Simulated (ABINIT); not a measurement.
Two runs on Ag3SI (R3).

The structure is trigonal, space group R3 (No. 146). Conventional cell: a = 6.883 Å, b = 6.883 Å, c = 8.430 Å, α = 90.00°, β = 90.00°, γ = 120.00°. Ag has 2 S at 2.52 to 2.54 Å and 4 Ag at 3.01 to 3.11 Å and 2 I at 3.02 to 3.16 Å nearest. Nearest to S lie 6 Ag at 2.52 to 2.54 Å. I has 6 Ag at 3.02 to 3.16 Å nearest. Farther neighbours and most contacts between anions are not listed.

```xyz
5
Lattice="3.4417 1.9871 2.8101 -3.4417 1.9871 2.8101 0.0000 -3.9741 2.8101" Properties=species:S:1:pos:R:3 pbc="T T T"
Ag   -1.2373    2.7511    4.0382
Ag   -1.7639   -2.4471    4.0382
Ag    3.0012   -0.3040    4.0382
S     0.0000    0.0000    0.2689
I     0.0000    0.0000    4.2152
```

The cell and positions come from the Crystallography Open Database and are kept as given unless a step says otherwise. Spin-orbit coupling is left out unless a run names it.

The first (ABINIT, G0W0 on LDA, norm-conserving files, 2×2×2 mesh, 175 bands, screening to 130.6 eV, Godby-Needs plasmon pole) moved the gap on the mesh from 0.52 eV to 1.17 eV.

Q: What gap does the second give (ABINIT, evGW0 on LDA, norm-conserving files, 2×2×2 mesh, 175 bands, screening to 130.6 eV, Godby-Needs plasmon pole, carried to self-consistency)?

1.25 eV, that is +0.08 eV from the first. Updating the levels in G widens the gap a little.

The 2×2×2 mesh is coarse for this cell, which bears on the long-range parts of exchange and screening.

The RPA ε∞ on this mesh reaches over 25; with a narrow direct gap a coarse mesh can overstate it, and the correction is then too small.

Wall times in the study that this comes from, which may hold more runs than are used here (ABINIT, LDA, Ag3SI, 5 atoms, cutoff 39 Ha), all on 4 MPI ranks of Arm Neoverse V1, shared host:

| run | k-mesh | bands | screening cutoff | frequencies | runs | wall time |
| --- | --- | --- | --- | --- | --- | --- |
| SCF | 4×4×4 | – | – | – | 1 | 86 s |
| states at fixed density | 2×2×2 | 191 | – | – | 1 | 78 s |
| screening | 2×2×2 | 175 | 4.8 Ha | plasmon pole | 1 | 60 s |
| G0W0 self-energy | 2×2×2 | 175 | 4.8 Ha | plasmon pole | 1 | 21 s |
| evGW0 self-energy, one cycle | 2×2×2 | 175 | 4.8 Ha | plasmon pole | 4 | 4.5 min each |

Each time is that of one step. Some steps read the files of earlier runs, which need not all be listed here.

[Paths, hosts, dates, memory and timing lines, banners, echoed tables and standing remarks are left out of the program output.]

[Logs are printed without paths, hosts, clocks, repeated set-up lines and the standing remarks that a program may print on its own settings, such as how far it seeks lower states.]

[Runs of the session that timed out or met a known fault of the program may be left out.]

[Hosts, paths, dates, database ids (printed as entryN), source tags and the programs' standing remarks are cut or masked in the printed files.]

[G0W0 gaps are taken among the corrected bands and points alone; a level outside them can change the order at an edge.]

[Where the unnamed code stands beside ABINIT at settings called matched, ABINIT's density can come from a denser mesh and the files from another edition; pairs whose starting gaps differed by over 0.03 eV were left out, so agreement reads better than it is.]
